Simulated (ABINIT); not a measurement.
# BP (P6_3mc): G0W0 with ABINIT, start to end

Aim: the G0W0 gap of BP (P6_3mc) on LDA, step by step.

Program: ABINIT 10.8.3. Level of theory: LDA and many-body steps on it, plane waves. Results are calculated unless marked as measured.

## Step 1: The structure

The structure is hexagonal, space group P6_3mc (No. 186). The conventional cell has a = 3.188 Å, b = 3.188 Å, c = 5.290 Å, α = 90.00°, β = 90.00°, γ = 120.00°. B has 4 P at 1.96 to 1.98 Å nearest. Nearest to P lie 4 B at 1.96 to 1.98 Å. Farther neighbours are not listed.

The cell and positions are those that the Materials Project relaxed with its own functionals (PBE, PBE+U or r2SCAN), kept fixed. This is not the form that BP usually takes at ambient conditions.

## Step 2: Ground state

This step: ABINIT 10.8.3; DFT, LDA, plane waves, norm-conserving pseudopotentials.

The ground-state density comes first.

Contents of run.abi:

```
acell 3*1.0 Angstrom
rprim 
  3.188315636131 0.000000000018 0.000000000000
  -1.594157818081 2.761162336164 0.000000000000
  0.000000000000 0.000000000000 5.290073530000
ntypat 2
znucl 5 15
natom 4
typat 1 1 2 2
xred 
  0.666666666667 0.333333333333 0.500407340000
  0.333333333333 0.666666666667 0.000407340000
  0.666666666667 0.333333333333 0.874592660000
  0.333333333333 0.666666666667 0.374592660000
pp_dirpath "pseudos"
pseudos "B.upf, P.upf"
ecut 34
ngkpt 6 6 4
nshiftk 1
shiftk 0 0 0
kptopt 1
chksymbreak 0
nband 14
occopt 1
tolvrs 1e-10
nstep 60
prtwf 0
optforces 0
optstress 0
indata_prefix "in"
outdata_prefix "out"
tmpdata_prefix "tmp"
```

Command:

```bash
> OMP_NUM_THREADS=1 mpirun -n 4 abinit run.abi > log
```

Numbers of over 12 decimals in the logs are rounded to 6 here.

Log:

```text
.Version 10.8.3 of ABINIT. v10.8.2 released Aug 2026.

 Symmetries : space group P6_3 m c (#186); Bravais hP (primitive hexag.)
================================================================================
 Values of the parameters that define the memory need of the present run
     intxc =       0    ionmov =       0      iscf =       7    lmnmax =       6
     lnmax =       6     mgfft =      54  mpssoang =       3    mqgrid =    3001
     natom =       4  nloc_mem =       1    nspden =       1   nspinor =       1
    nsppol =       1      nsym =      12    n1xccc =    2501    ntypat =       2
    occopt =       1   xclevel =       1
-    mband =          14        mffmem =           1         mkmem =           6
       mpw =        2997          nfft =       55296          nkpt =          21
================================================================================
  Rough estimation (10% accuracy) of disk space for files :
================================================================================

--------------------------------------------------------------------------------
------------- Echo of variables that govern the present computation ------------
--------------------------------------------------------------------------------
 -outvars: echo values of preprocessed input variables --------
            acell      1.8897261259E+00  1.8897261259E+00  1.8897261259E+00 Bohr

      chksymbreak           0
             ecut      3.40000000E+01 Hartree
-          fftalg         312

              ixc       -1012
              kpt      0.00000000E+00  0.00000000E+00  0.00000000E+00
                       1.66666667E-01  0.00000000E+00  0.00000000E+00
                       3.33333333E-01  0.00000000E+00  0.00000000E+00
                       5.00000000E-01  0.00000000E+00  0.00000000E+00
                       1.66666667E-01  1.66666667E-01  0.00000000E+00
                       3.33333333E-01  1.66666667E-01  0.00000000E+00
                       3.33333333E-01  3.33333333E-01  0.00000000E+00
                       0.00000000E+00  0.00000000E+00  2.50000000E-01
                       1.66666667E-01  0.00000000E+00  2.50000000E-01
   [... 10 further rows ...]
                       3.33333333E-01  1.66666667E-01  5.00000000E-01
                       3.33333333E-01  3.33333333E-01  5.00000000E-01
         kptrlatt        6    0    0      0    6    0      0    0    4
          kptrlen      3.61502601E+01
P           mkmem           6
            natom           4
            nband          14
            ngfft          32      32      54
             nkpt          21
            nstep          60
             nsym          12
           ntypat           2
              occ      2.000000  2.000000  2.000000  2.000000  2.000000  2.000000
                       2.000000  2.000000  0.000000  0.000000  0.000000  0.000000
                       0.000000  0.000000
        optforces           0
        optstress           0
            prtwf           0
            rprim      3.1883156361E+00  1.8000000000E-11  0.0000000000E+00
[...]
spgroup         186

           tolvrs      1.00000000E-10

             xred      6.6666666667E-01  3.3333333333E-01  5.0040734000E-01
[...]
znucl        5.00000   15.00000

================================================================================

 chkinp: Checking input parameters for consistency.

================================================================================
== DATASET  1 ==================================================================
-   mpi_nproc: 4, omp_nthreads: 1 (-1 if OMP is not activated)

--- !DatasetInfo
iteration_state: {dtset: 1, }
dimensions: {natom: 4, nkpt: 21, mband: 14, nsppol: 1, nspinor: 1, nspden: 1, mpw: 2997, }
cutoff_energies: {ecut:  34.0, pawecutdg:  -1.0, }
electrons: {nelect:   1.60000000E+01, charge:   0.00000000E+00, occopt:   1.00000000E+00, tsmear:   1.00000000E-02, }

 Real(R)+Recip(G) space primitive vectors, cartesian coordinates (Bohr,Bohr^-1):
 R(1)=  6.0250434  0.0000000  0.0000000  G(1)=  0.1659739  0.0958251  0.0000000
 R(2)= -3.0125217  5.2178406  0.0000000  G(2)=  0.0000000  0.1916502  0.0000000
 R(3)=  0.0000000  0.0000000  9.9967902  G(3)=  0.0000000  0.0000000  0.1000321
 Unit cell volume ucvol=  3.1427625E+02 bohr^3
 Angles (23,13,12)=  9.00000000E+01  9.00000000E+01  1.20000000E+02 degrees

 getcut: wavevector=  0.0000  0.0000  0.0000  ngfft=  32  32  54
         ecut(hartree)=     34.000   => boxcut(ratio)=   2.02342

--- Pseudopotential description ------------------------------------------------
- B Generated using ONCVPSP code by D. R. Hamann
-  5.00000   3.00000  180309                  znucl, zion, pspdat
12 -1012 1 -1 1498                            pspcod,pspxc,lmax,lloc,mmax
     nproj     2     2     0
  pspatm : epsatm=    3.19369156
         --- l  ekb(1:nproj) -->
[...]
pspatm: atomic psp has been read  and splines computed

- P Generated using ONCVPSP code by D. R. Hamann
- 15.00000   5.00000  180309                  znucl, zion, pspdat
12 -1012 2 -1 1298                            pspcod,pspxc,lmax,lloc,mmax
     nproj     2     2     2
  pspatm : epsatm=    7.03163270
         --- l  ekb(1:nproj) -->
[...]
pspatm: atomic psp has been read  and splines computed

   3.27210376E+02                                ecore*ucvol(ha*bohr**3)
--------------------------------------------------------------------------------

_setup2: Arith. and geom. avg. npw (full set) are    2977.063    2977.047

================================================================================

--- !BeginCycle
iteration_state: {dtset: 1, }
solver: {iscf: 7, nstep: 60, nline: 4, wfoptalg: 0, }
tolerances: {tolvrs: 1.00E-10, }

     iter   Etot(hartree)      deltaE(h)  residm     vres2
 ETOT  1  -19.827156507238    -1.983E+01 5.369E-02 1.878E+02
 ETOT  2  -19.877764824119    -5.061E-02 1.977E-02 3.729E+01
 ETOT  3  -19.888714686027    -1.095E-02 2.617E-03 4.164E-01
 ETOT  4  -19.888810480977    -9.579E-05 9.838E-04 4.686E-03
 ETOT  5  -19.888810859503    -3.785E-07 1.262E-04 2.635E-05
 ETOT  6  -19.888810861572    -2.069E-09 4.007E-05 1.696E-07
 ETOT  7  -19.888810861593    -2.103E-11 3.982E-05 1.228E-09
 ETOT  8  -19.888810861593    -6.750E-14 3.483E-05 1.236E-11

 At SCF step    8       vres2   =  1.24E-11 < tolvrs=  1.00E-10 =>converged.

--- !ResultsGS
iteration_state: {dtset: 1, }
comment   : Summary of ground state results
lattice_vectors:
- [  6.0250434,   0.0000000,   0.0000000, ]
- [ -3.0125217,   5.2178406,   0.0000000, ]
- [  0.0000000,   0.0000000,   9.9967902, ]
lattice_lengths: [   6.02504,    6.02504,    9.99679, ]
lattice_angles: [ 90.000,  90.000, 120.000, ] # degrees, (23, 13, 12)
lattice_volume:   3.1427625E+02
convergence: {deltae: -6.750E-14, res2:  1.236E-11, residm:  3.483E-05, diffor:  0.000E+00, }
etotal    :  -1.98888109E+01
entropy   :   0.00000000E+00
fermie    :   2.79400463E-01
cartesian_stress_tensor: null
pressure_GPa: null
xred      :
- [  6.6667E-01,   3.3333E-01,   5.0041E-01,  B]
- [  3.3333E-01,   6.6667E-01,   4.0734E-04,  B]
- [  6.6667E-01,   3.3333E-01,   8.7459E-01,  P]
- [  3.3333E-01,   6.6667E-01,   3.7459E-01,  P]
cartesian_forces: null
force_length_stats: {min: null, max: null, mean: null, }

 Integrated electronic density in atomic spheres:
 ------------------------------------------------
 Atom  Sphere_radius  Integrated_density
[...]
4        2.00000          2.93759312
================================================================================

 ----iterations are completed or convergence reached----

 Mean square residual over all n,k,spin=   21.375E-08; max=  34.828E-06
 reduced coordinates (array xred) for    4 atoms
       0.666666666667      0.333333333333      0.500407340000
       0.333333333333      0.666666666667      0.000407340000
       0.666666666667      0.333333333333      0.874592660000
       0.333333333333      0.666666666667      0.374592660000
 rms dE/dt=  0.0000E+00; max dE/dt=  0.0000E+00; dE/dt below (all hartree)
    1       0.000000000000      0.000000000000      0.000000000000
    2       0.000000000000      0.000000000000      0.000000000000
    3       0.000000000000      0.000000000000      0.000000000000
    4       0.000000000000      0.000000000000      0.000000000000

 cartesian coordinates (angstrom) at end:
    1      1.594158     0.920387     2.647192
    2     -1.033e-11     1.840775     0.00215486
    3      1.594158     0.920387     4.626659
    4     -1.033e-11     1.840775     1.981623
 length scales=  1.889726125908  1.889726125908  1.889726125908 bohr
              =  1.000000000000  1.000000000000  1.000000000000 angstroms
 prteigrs : about to open file out_EIG
 Fermi (or HOMO) energy (hartree) =   0.27940   Average Vxc (hartree)=  -0.40646
 Eigenvalues (hartree) for nkpt=  21  k points:
 kpt#   1, nband= 14, wtk=  0.00694, kpt=  0.0000  0.0000  0.0000 (reduced coord)
  -0.29922   -0.18008   -0.06422    0.20195    0.20195    0.26336    0.27940    0.27940
   0.37971    0.37971    0.39606    0.39734    0.49041    0.49041
 prteigrs : prtvol=0 or 1, do not print more k-points.

--- !EnergyTerms
iteration_state     : {dtset: 1, }
comment             : Components of total free energy in Hartree
kinetic             :  9.34439724051407E+00
hartree             :  1.27885844224506E+00
xc                  : -6.64642649999436E+00
Ewald energy        : -2.09813750347438E+01
psp_core            :  1.04115528193776E+00
local_psp           : -6.07266619318650E+00
non_local_psp       :  2.14724590163449E+00
total_energy        : -1.98888108615932E+01
total_energy_eV     : -5.41202114328076E+02
band_energy         :  4.85937099487991E-01

== END DATASET(S) ==============================================================
================================================================================

 -outvars: echo values of variables after computation  --------
           etotal     -1.9888810862E+01
            nband          14
             nkpt          21
          spgroup         186
 [... the other variables as echoed above ...]

 Calculation completed.
```

Run time: 6 s. Hardware: 4 MPI ranks of Arm Neoverse V2, shared host; peak memory 0.28 GiB; 24 s of CPU time.

Numbers from this step:

```
total energy               : -541.2021 eV
gap                        : 0.9249 eV
k of the valence top       : 0, 0, 0
k of the conduction bottom : 0.3333, 0.3333, 0
least direct gap           : 2.730 eV
```

The gap is indirect, with the least direct gap 1.80 eV higher.

(Continued in part 2 of 3.)

[Paths, hosts, dates, memory and timing lines, banners, echoed tables and standing remarks are left out of the program output.]

[Logs are printed without paths, hosts, clocks, repeated set-up lines and the standing remarks that a program may print on its own settings, such as how far it seeks lower states.]

[Runs of the session that timed out or met a known fault of the program may be left out.]

[Hosts, paths, dates, database ids (printed as entryN), source tags and the programs' standing remarks are cut or masked in the printed files.]

[G0W0 gaps are taken among the corrected bands and points alone; a level outside them can change the order at an edge.]

[Where the unnamed code stands beside ABINIT at settings called matched, ABINIT's density can come from a denser mesh and the files from another edition; pairs whose starting gaps differed by over 0.03 eV were left out, so agreement reads better than it is.]
